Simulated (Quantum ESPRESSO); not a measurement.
# BeSe (F-43m): how dense a q mesh, part 3 of 4

Aim: what coarser q meshes make of the phonon bands of BeSe (F-43m).

Quantum ESPRESSO 7.5; DFT LDA, scalar-relativistic, plane waves, GBRV ultrasoft pseudopotentials.

So far, highest frequency (cm⁻¹): step 7 (dispersion) 622. The relaxed cell has a = 5.085 Å (conventional setting).

The database entry behind the starting cell differs from later determinations by our own check (about 1.3 % short), so it need not match the best structure at ambient conditions.

### 9. Modes with the sum rule

A rigid shift of the crystal must cost nothing, but grids and finite bases break this; the acoustic sum rule is imposed before the matrix is diagonalised again. With Born charges the intensities follow, and the static dielectric tensor.

Input file dynmat.in:

```
&INPUT
  fildyn = 'x.dyn1'
  asr    = 'simple'
  fileig = 'dynmat.eig'
  lperm  = .true.
/
```

Command:

```
> dynmat.x -in dynmat.in > dynmat.out
```

Numbers of over 12 decimals in the logs are rounded to 6 here.

The program printed:

```text
[banner, memory and clock lines left out]
Program DYNMAT v.7.5

     Reading Dynamical Matrix from file x.dyn1
     ...Force constants read
     ...epsilon and Z* read
     A direction for q was not specified:TO-LO splitting will be absent

     Polarizability (A^3 units)
     multiply by 0.366014 for Clausius-Mossotti correction
        13.589380    0.000000    0.000000
         0.000000   13.589380    0.000000
         0.000000    0.000000   13.589380

     IR activities are in (D/A)^2/amu units

# mode   [cm-1]    [THz]      IR
    1     -0.00   -0.0000    0.0000
    2     -0.00   -0.0000    0.0000
    3      0.00    0.0000    0.0000
    4    523.01   15.6795    6.3565
    5    523.01   15.6795    6.3565
    6    523.01   15.6795    6.3565

Electronic dielectric permittivity tensor (relative, adimensional)
         6.196418    0.000000    0.000000
         0.000000    6.196418    0.000000
         0.000000    0.000000    6.196418

 ... with zone-center polar mode contributions
         7.704561    0.000000    0.000000
         0.000000    7.704561    0.000000
         0.000000    0.000000    7.704561
```

It took 0.47 s on 1 thread of Arm Neoverse V2, shared host.

This step gave:

```
highest optical zone-centre mode (no LO-TO term) : 523.0 cm⁻¹
lowest optical zone-centre mode                  : 523.0 cm⁻¹
mean static dielectric constant                  : 7.705
```

Unit eigenvectors of the mass-weighted matrix after the sum rule; no LO-TO term. Modes at Γ, with each element's share of the kinetic energy:

```
mode  frequency (cm⁻¹)  symmetry  Be %  Se %
   1               0.0  acoustic    10    90
   2               0.0  acoustic    10    90
   3               0.0  acoustic    10    90
   4             523.0        T2    90    10
   5             523.0        T2    90    10
   6             523.0        T2    90    10
```

Displacements in mode 4 (523.0 cm⁻¹), the largest set to 1:
```
Be1  0.00  0.00  1.00
Se2  0.00  0.00 -0.11
```

Degenerate modes summed, no LO-TO term. Infrared lines, with heights relative to the strongest:

| position (cm⁻¹) | lines merged | label | IR intensity, relative |
| --- | --- | --- | --- |
| 523 | 3 | T2 | 100 |

Static dielectric tensor (ions relaxed, fixed cell):

```
7.70 0.00 0.00
0.00 7.70 0.00
0.00 0.00 7.70
```

The rule moves no optical mode by more than 0.2 cm⁻¹.

### 10. Modes along a direction of q (1 0 0)

A longitudinal polar mode sets up a macroscopic field that stiffens it; the term hangs on the direction from which q goes to zero.

Input file dynmat.in:

```
&INPUT
  fildyn = 'x.dyn1'
  asr    = 'simple'
  fileig = 'dynmat.eig'
  q(1)   = 1.0
  q(2)   = 0.0
  q(3)   = 0.0
/
```

Command:

```
> dynmat.x -in dynmat.in > dynmat.out
```

The program printed:

```text
[banner, memory and clock lines left out]
Program DYNMAT v.7.5

     Reading Dynamical Matrix from file x.dyn1
     ...Force constants read
     ...epsilon and Z* read

     Polarizability (A^3 units)
     multiply by 0.366014 for Clausius-Mossotti correction
        13.589380    0.000000    0.000000
         0.000000   13.589380    0.000000
         0.000000    0.000000   13.589380

     IR activities are in (D/A)^2/amu units

# mode   [cm-1]    [THz]      IR
    1     -0.00   -0.0000    0.0000
    2     -0.00   -0.0000    0.0000
    3      0.00    0.0000    0.0000
    4    523.01   15.6795    6.3565
    5    523.01   15.6795    6.3565
    6    583.20   17.4838    6.3565
```

It took 0.48 s on 1 thread.

This step gave:

```
highest mode moved by the LO-TO term : 583.2 cm⁻¹
```

Zone-centre frequencies as printed; negative means imaginary. Modes:

```csv
mode,frequency (cm⁻¹)
1,0
2,0
3,0
4,523
5,523
6,583.2
```

The field moves one mode, from 523 to 583 cm⁻¹; the others stay.

### 11. Linear response on the mesh, q mesh 1×1×1

Linear response treats each wavevector in the unit cell, with no supercell; the 1×1×1 mesh fixes the range of the force constants to be had.

It starts from a fresh copy of the ground state of step 4.

Input file ph.in:

```
phonons
&INPUTPH
  prefix = 'x'
  outdir = './tmp'
  fildyn = 'x.dyn'
  tr2_ph = 1.0d-18
  epsil  = .true.
  ldisp  = .true.
  nq1    = 1
  nq2    = 1
  nq3    = 1
/
```

Command:

```
> OMP_NUM_THREADS=1 mpirun -n 4 ph.x -nk 4 -in ph.in > ph.out
```

The program printed:

```text
[banners, grids, parts of the stress and lines that vanish by symmetry left out]
[banner, memory and clock lines left out]
Program PHONON v.7.5

[...]
Exchange-correlation= PZ
                           (   1   1   0   0   0   0   0)
[...]
(   1 q-points):
[...]
kinetic-energy cut-off    =      45.0000  Ry
     charge density cut-off    =     270.0000  Ry
     convergence threshold     =      1.0E-18
[...]
Exchange-correlation= PZ
                           (   1   1   0   0   0   0   0)
[...]
q = (   0.0000000   0.0000000   0.0000000 )
     25 Sym.Ops. (with q -> -q+G )
     G cutoff =  631.4108  (  16529 G-vectors)     FFT grid: ( 36, 36, 36)
     G cutoff =  420.9406  (   9185 G-vectors)  smooth grid: ( 30, 30, 30)
     number of k points=    29
[...]
Mode symmetry, T_d (-43m)  point group:
[...]
Dielectric constant
[...]
End of electric fields calculation
[...]
atom    2  Se    Mean Z*:       -1.49415
      Ex  (       -1.49415       -0.00000       -0.00000 )
      Ey  (       -0.00000       -1.49415        0.00000 )
      Ez  (       -0.00000        0.00000       -1.49415 )
          Effective charges Sum: Mean:       -0.00255
[...]
Effective charges (d Force / dE) in cartesian axis with asr applied:
           atom    1  Be    Mean Z*:        1.49288
[...]
atom    2  Se    Mean Z*:       -1.49288
[...]
Effective charges (d P / du) in cartesian axis
[...]
q = (    0.000000000   0.000000000   0.000000000 )
[...]
freq (    1) =      -0.209820 [THz] =      -6.998855 [cm-1]
     freq (    2) =      -0.209820 [THz] =      -6.998855 [cm-1]
     freq (    3) =      -0.209820 [THz] =      -6.998855 [cm-1]
     freq (    4) =      15.675736 [THz] =     522.886269 [cm-1]
     freq (    5) =      15.675736 [THz] =     522.886269 [cm-1]
     freq (    6) =      15.675736 [THz] =     522.886269 [cm-1]
[...]
Mode symmetry, T_d (-43m)  point group:
     freq (   1-   3) =         -7.0  [cm-1]   --> T_2  G_15 P_4   I+R
     freq (   4-   6) =        522.9  [cm-1]   --> T_2  G_15 P_4   I+R
```

Wall time 38 s (4 MPI ranks); 2.5 min of CPU time.

Read from the output:

| Property | Result |
| --- | --- |
| highest optical zone-centre mode (no LO-TO term) | 522.9 cm⁻¹ |
| lowest optical zone-centre mode | 522.9 cm⁻¹ |
| lowest mode on the q mesh (acoustic ones at the zone centre apart) | 522.9 cm⁻¹ |

Frequencies (cm⁻¹) at each irreducible wavevector; negative means imaginary. Frequencies by wavevector:

```csv
q (fractions),star,mode 1,mode 2,mode 3,mode 4,mode 5,mode 6
0 0 0,1,-7,-7,-7,522.9,522.9,522.9
```

### 12. Fourier transform to real space, q mesh 1×1×1

The dynamical matrices of the mesh are Fourier-transformed to force constants in real space, after the long-range dipole part is taken out.

Input file q2r.in:

```
&INPUT
  fildyn = 'x.dyn'
  zasr   = 'simple'
  flfrc  = 'x.fc'
/
```

Command:

```
> q2r.x < q2r.in > q2r.out
```

The program printed:

```text
[banners, grids, parts of the stress and lines that vanish by symmetry left out]
[banner, memory and clock lines left out]
Program Q2R v.7.5

  reading grid info from file x.dyn0

  reading force constants from file x.dyn1
 macroscopic fields = T
   6.19642   0.00000  -0.00000
  -0.00000   6.19642  -0.00000
[...]
na=            1
[...]
na=            2
[...]
-0.00000  -1.49415   0.00000
  -0.00000   0.00000  -1.49415
  alpha Ewald:    2.338559
  nqs=            1
 q=   0.00000000  0.00000000  0.00000000

      q-space grid ok, #points =    1

      fft-check success (sum of imaginary terms < 10^-12)
```

Wall time 0.48 s (1 thread).

### 13. Interpolated phonon bands, q mesh 1×1×1

From the force constants any wavevector is cheap; points of the mesh come back as solved, but for the sum rule and, in polar crystals, the LO-TO term at Γ; the rest is interpolation.

Input file matdyn.in:

```
&INPUT
  asr              = 'simple'
  flfrc            = 'x.fc'
  flfrq            = 'x.freq'
  flvec            = 'x.modes'
  q_in_band_form   = .true.
  q_in_cryst_coord = .true.
/
8
  0.0000000   0.0000000   0.0000000  12  ! GAMMA
 -0.0000000   0.5000000   0.5000000  12  ! X
 -0.0000000   0.6250000   0.3750000   1  ! U
 -0.3750000   0.3750000   0.0000000  12  ! K
  0.0000000   0.0000000   0.0000000  12  ! GAMMA
 -0.0000000   0.5000000   0.0000000  12  ! L
 -0.2500000   0.5000000   0.2500000  12  ! W
 -0.0000000   0.5000000   0.5000000   1  ! X
```

Command:

```
> matdyn.x -in matdyn.in > matdyn.out
```

The program printed:

```text
[banner, memory and clock lines left out]
Program MATDYN v.7.5

 mass for atomic type   1 not given; uses mass from file x.fc
 mass for atomic type   2 not given; uses mass from file x.fc
```

The job ended after 0.48 s (1 thread).

Matdyn.x, sum rule simple. Phonon branches along the path, in cm⁻¹:

| point | branch 1 | branch 2 | branch 3 | branch 4 | branch 5 | branch 6 |
| --- | --- | --- | --- | --- | --- | --- |
| Γ | 0 | 0 | 0 | 523 | 523 | 583 |
| halfway | 115 | 115 | 116 | 510 | 510 | 562 |
| X | 167 | 167 | 176 | 496 | 496 | 526 |
| halfway | 167 | 167 | 176 | 496 | 496 | 526 |
| U | 165 | 165 | 174 | 496 | 496 | 524 |
| jump to K | 165 | 165 | 171 | 496 | 496 | 525 |
| halfway | 118 | 118 | 119 | 510 | 510 | 561 |
| Γ | 0 | 0 | 0 | 523 | 523 | 583 |
| halfway | 99 | 99 | 100 | 514 | 514 | 568 |
| L | 143 | 143 | 149 | 503 | 503 | 540 |
| halfway | 155 | 155 | 162 | 499 | 499 | 534 |
| W | 167 | 167 | 175 | 496 | 496 | 522 |
| halfway | 167 | 167 | 176 | 496 | 496 | 525 |
| X | 167 | 167 | 176 | 496 | 496 | 526 |

The phonon branches as a text plot (rows in cm⁻¹):

```
    571 |*******                **************
    547 |       ****        ****              ********
    522 |******     ********     *************        ***********
    498 |      ******************             *******************
    474 |
    450 |
    425 |
    401 |
    377 |
    352 |
    328 |
    304 |
    279 |
    255 |
    231 |
    207 |
    182 |           ******                              *********
    158 |         ************                   ****************
    134 |       **            **              ******
    109 |     **                **          **
     85 |    *                    *        *
     61 |   *                      *     **
     36 |  *                        *   *
     12 |**                          ***
         Γ           X  U|K            Γ         L        W     X
```

### 14. Sums over the zone, q mesh 1×1×1

Sums over the zone need many more wavevectors than were solved, so the interpolation is sampled on a dense mesh.

Input file matdyn.in:

```
&INPUT
  asr    = 'simple'
  flfrc  = 'x.fc'
  dos    = .true.
  fldos  = 'x.dos'
  nk1    = 15
  nk2    = 15
  nk3    = 15
  deltaE = 1.0
/
```

Command:

```
> matdyn.x -in matdyn.in > matdyn.out
```

The program printed:

```text
[banner, memory and clock lines left out]
Program MATDYN v.7.5

 mass for atomic type   1 not given; uses mass from file x.fc
 mass for atomic type   2 not given; uses mass from file x.fc
```

Elapsed: 3.9 s, on 1 thread.

The phonon density of states has structure finer than the step of the table below, so its rows give means over 20 cm⁻¹, whole bins alone (the curve runs from 0 to 582 cm⁻¹). Peaks (cm⁻¹: height): total 165.0: 0.0954, 498.0: 0.171; Be 498.0: 0.169; Se 165.0: 0.0947.

Tetrahedra. Table of phonon density of states by wavenumber; means over each step; values in 1/cm⁻¹/cell:

```csv
wavenumber (cm⁻¹),total,Be,Se
20,1.4e-4,1.4e-5,1.2e-4
40,9.6e-4,9.4e-5,8.7e-4
60,0.00243,2.2e-4,0.00221
80,0.00486,4.0e-4,0.00446
100,0.00903,6.5e-4,0.00838
120,0.0171,9.7e-4,0.0161
140,0.0409,0.00150,0.0394
160,0.0683,0.00102,0.0673
180,0.00623,3.8e-5,0.00620
200,0,0,0
220,0,0,0
240,0,0,0
260,0,0,0
280,0,0,0
300,0,0,0
320,0,0,0
340,0,0,0
360,0,0,0
380,0,0,0
400,0,0,0
420,0,0,0
440,0,0,0
460,0,0,0
480,0,0,0
500,0.0871,0.0851,0.00201
520,0.0276,0.0264,0.00121
540,0.0209,0.0203,6.4e-4
560,0.0130,0.0122,7.8e-4
```

### 15. The two compared: q mesh 4x4x4 and q mesh 1x1x1

Numbers from this step:

- root-mean-square difference on the path: 31.2 cm⁻¹
- largest difference on the path: 96.4 cm⁻¹

The two runs side by side. Further quantities:

```csv
quantity,q mesh 4x4x4,q mesh 1x1x1
"CPU time (s, shared host)",3800,160
```

### 16. Phonons on a q mesh, q mesh 2×2×2

Linear response treats each wavevector in the unit cell, with no supercell; the 2×2×2 mesh fixes the range of the force constants to be had.

It starts from a fresh copy of the ground state of step 4.

ph.in, as its differences from that of step 11:

```diff
@@ -8,5 +8,5 @@
   ldisp  = .true.
-  nq1    = 1
-  nq2    = 1
-  nq3    = 1
+  nq1    = 2
+  nq2    = 2
+  nq3    = 2
 /
```

Command:

```
> OMP_NUM_THREADS=1 mpirun -n 4 ph.x -nk 4 -in ph.in > ph.out
```

The program printed:

```text
[banners, grids, parts of the stress and lines that vanish by symmetry left out]
[banner, memory and clock lines left out]
Program PHONON v.7.5

[...]
Exchange-correlation= PZ
                           (   1   1   0   0   0   0   0)
[...]
(   3 q-points):
[...]
kinetic-energy cut-off    =      45.0000  Ry
     charge density cut-off    =     270.0000  Ry
     convergence threshold     =      1.0E-18
[...]
Exchange-correlation= PZ
                           (   1   1   0   0   0   0   0)
[...]
q = (   0.0000000   0.0000000   0.0000000 )
     25 Sym.Ops. (with q -> -q+G )
     G cutoff =  631.4108  (  16529 G-vectors)     FFT grid: ( 36, 36, 36)
     G cutoff =  420.9406  (   9185 G-vectors)  smooth grid: ( 30, 30, 30)
     number of k points=    29
[...]
Mode symmetry, T_d (-43m)  point group:
[...]
Dielectric constant
[...]
End of electric fields calculation
[...]
Representation #   1 mode #   1
[...]
Convergence has been achieved
     Representation #   2 mode #   2
[...]
Convergence has been achieved
     Representation #   3 modes #   3   4
[...]
End of self-consistent calculation
     Convergence has been achieved
     Representation #   4 modes #   5   6
[...]
End of self-consistent calculation
     Convergence has been achieved
[...]
q = (    0.000000000  -1.000000000   0.000000000 )
[...]
freq (    1) =       4.148388 [THz] =     138.375317 [cm-1]
     freq (    2) =       4.148388 [THz] =     138.375317 [cm-1]
     freq (    3) =       6.694491 [THz] =     223.304179 [cm-1]
     freq (    4) =      14.399545 [THz] =     480.317115 [cm-1]
     freq (    5) =      14.399545 [THz] =     480.317115 [cm-1]
     freq (    6) =      18.658994 [THz] =     622.397054 [cm-1]
[...]
Mode symmetry, D_2d (-42m) point group:
     freq (   1-   2) =        138.4  [cm-1]   --> E    X_5  W_3
     freq (   3-   3) =        223.3  [cm-1]   --> A_1  X_1  W_1
     freq (   4-   5) =        480.3  [cm-1]   --> E    X_5  W_3
     freq (   6-   6) =        622.4  [cm-1]   --> B_2  X_3  W_2
```

The job ended after 2.3 min (4 MPI ranks; 9.2 min of CPU time).

Numbers from this step:

```yaml
lowest_mode_on_the_q_mesh_acoustic_ones_at_the_zone_centre_apart: 98.6 cm⁻¹
```

Frequencies (cm⁻¹) at each irreducible wavevector; negative means imaginary. Frequencies by wavevector:

| q (fractions) | star | mode 1 | mode 2 | mode 3 | mode 4 | mode 5 | mode 6 |
| --- | --- | --- | --- | --- | --- | --- | --- |
| 0 0 0 | 1 | -7 | -7 | -7 | 522.9 | 522.9 | 522.9 |
| 0 0 -0.5 | 4 | 98.6 | 98.6 | 221.7 | 511.2 | 511.2 | 580.2 |
| 0 -0.5 -0.5 | 3 | 138.4 | 138.4 | 223.3 | 480.3 | 480.3 | 622.4 |

### 17. Force constants in real space, q mesh 2×2×2

The dynamical matrices of the mesh are Fourier-transformed to force constants in real space, after the long-range dipole part is taken out.

q2r.in is that of step 12.

Command:

```
> q2r.x < q2r.in > q2r.out
```

The program printed:

```text
[banners, grids, parts of the stress and lines that vanish by symmetry left out]
[banner, memory and clock lines left out]
Program Q2R v.7.5

  reading grid info from file x.dyn0

  reading force constants from file x.dyn1
 macroscopic fields = T
   6.19642  -0.00000   0.00000
  -0.00000   6.19642   0.00000
[...]
na=            1
[...]
na=            2
[...]
-0.00000  -1.49415  -0.00000
   0.00000  -0.00000  -1.49415
  alpha Ewald:    2.338559
  nqs=            1
 q=   0.00000000  0.00000000  0.00000000
  reading force constants from file x.dyn2
  alpha Ewald:    2.338559
  nqs=            4
 q=   0.50000000 -0.50000000  0.50000000
[...]
reading force constants from file x.dyn3
  alpha Ewald:    2.338559
  nqs=            3
[...]
q=   0.00000000  0.00000000 -1.00000000
 q=  -1.00000000  0.00000000  0.00000000

      q-space grid ok, #points =    8

      fft-check success (sum of imaginary terms < 10^-12)
```

Wall time 0.48 s (1 thread).

### 18. Dispersion, q mesh 2×2×2

From the force constants any wavevector is cheap; points of the mesh come back as solved, but for the sum rule and, in polar crystals, the LO-TO term at Γ; the rest is interpolation.

Input file matdyn.in:

```
&INPUT
  asr              = 'simple'
  flfrc            = 'x.fc'
  flfrq            = 'x.freq'
  flvec            = 'x.modes'
  q_in_band_form   = .true.
  q_in_cryst_coord = .true.
/
8
  0.0000000   0.0000000   0.0000000  12  ! GAMMA
 -0.0000000   0.5000000   0.5000000  12  ! X
 -0.0000000   0.6250000   0.3750000   1  ! U
 -0.3750000   0.3750000   0.0000000  12  ! K
  0.0000000   0.0000000   0.0000000  12  ! GAMMA
 -0.0000000   0.5000000   0.0000000  12  ! L
 -0.2500000   0.5000000   0.2500000  12  ! W
 -0.0000000   0.5000000   0.5000000   1  ! X
```

Command:

```
> matdyn.x -in matdyn.in > matdyn.out
```

The program printed:

```text
[banner, memory and clock lines left out]
Program MATDYN v.7.5

 mass for atomic type   1 not given; uses mass from file x.fc
 mass for atomic type   2 not given; uses mass from file x.fc
```

Wall time 0.5 s (1 thread).

Matdyn.x, sum rule simple. The phonon branches at the labelled points (cm⁻¹):

| point | branch 1 | branch 2 | branch 3 | branch 4 | branch 5 | branch 6 |
| --- | --- | --- | --- | --- | --- | --- |
| Γ | 0 | 0 | 0 | 523 | 523 | 583 |
| halfway | 94 | 94 | 162 | 503 | 503 | 603 |
| X | 138 | 138 | 223 | 480 | 480 | 622 |
| halfway | 136 | 151 | 220 | 484 | 489 | 612 |
| U | 128 | 173 | 210 | 491 | 512 | 586 |
| jump to K | 128 | 173 | 210 | 491 | 512 | 586 |
| halfway | 79 | 118 | 167 | 516 | 518 | 577 |
| Γ | 0 | 0 | 0 | 523 | 523 | 583 |
| halfway | 69 | 69 | 157 | 517 | 517 | 582 |
| L | 99 | 99 | 222 | 511 | 511 | 580 |
| halfway | 118 | 150 | 212 | 500 | 532 | 564 |
| W | 156 | 162 | 206 | 484 | 548 | 558 |
| halfway | 148 | 149 | 216 | 482 | 502 | 603 |
| X | 138 | 138 | 223 | 480 | 480 | 622 |

The phonon branches as a text plot (rows in cm⁻¹):

```
    610 |     ***********                                     ***
    584 |*****           *     **********************       **
    558 |                 *****                      *******
    532 |***              ****** **********          ***   **
    506 |   *****       ************       ************      **
    480 |        *********                             **********
    454 |
    428 |
    402 |
    376 |
    350 |
    324 |
    298 |
    272 |
    246 |
    220 |         ********                      *******     *****
    195 |        *        ******              **       *****
    169 |      **       ******  *           **         ******
    143 |     *    *******    ** *         *         *****  *****
    117 |    *  ***       ****  * *       *        ****
     91 |   * **              ******     *   ********
     65 |  * *                   ****   *  **
     39 | ***                      ****  **
     13 |**                          ****
         Γ           X  U|K            Γ         L        W     X
```

[end of part 3 of 4]

[Host names and launcher messages were left out of these logs when they were recorded.]

[Logs are printed without paths, hosts, clocks, repeated set-up lines and the standing remarks that a program may print on its own settings, such as how far it seeks lower states.]

[Hosts, paths, dates, database ids (printed as entryN), source tags and the programs' standing remarks are cut or masked in the printed files.]
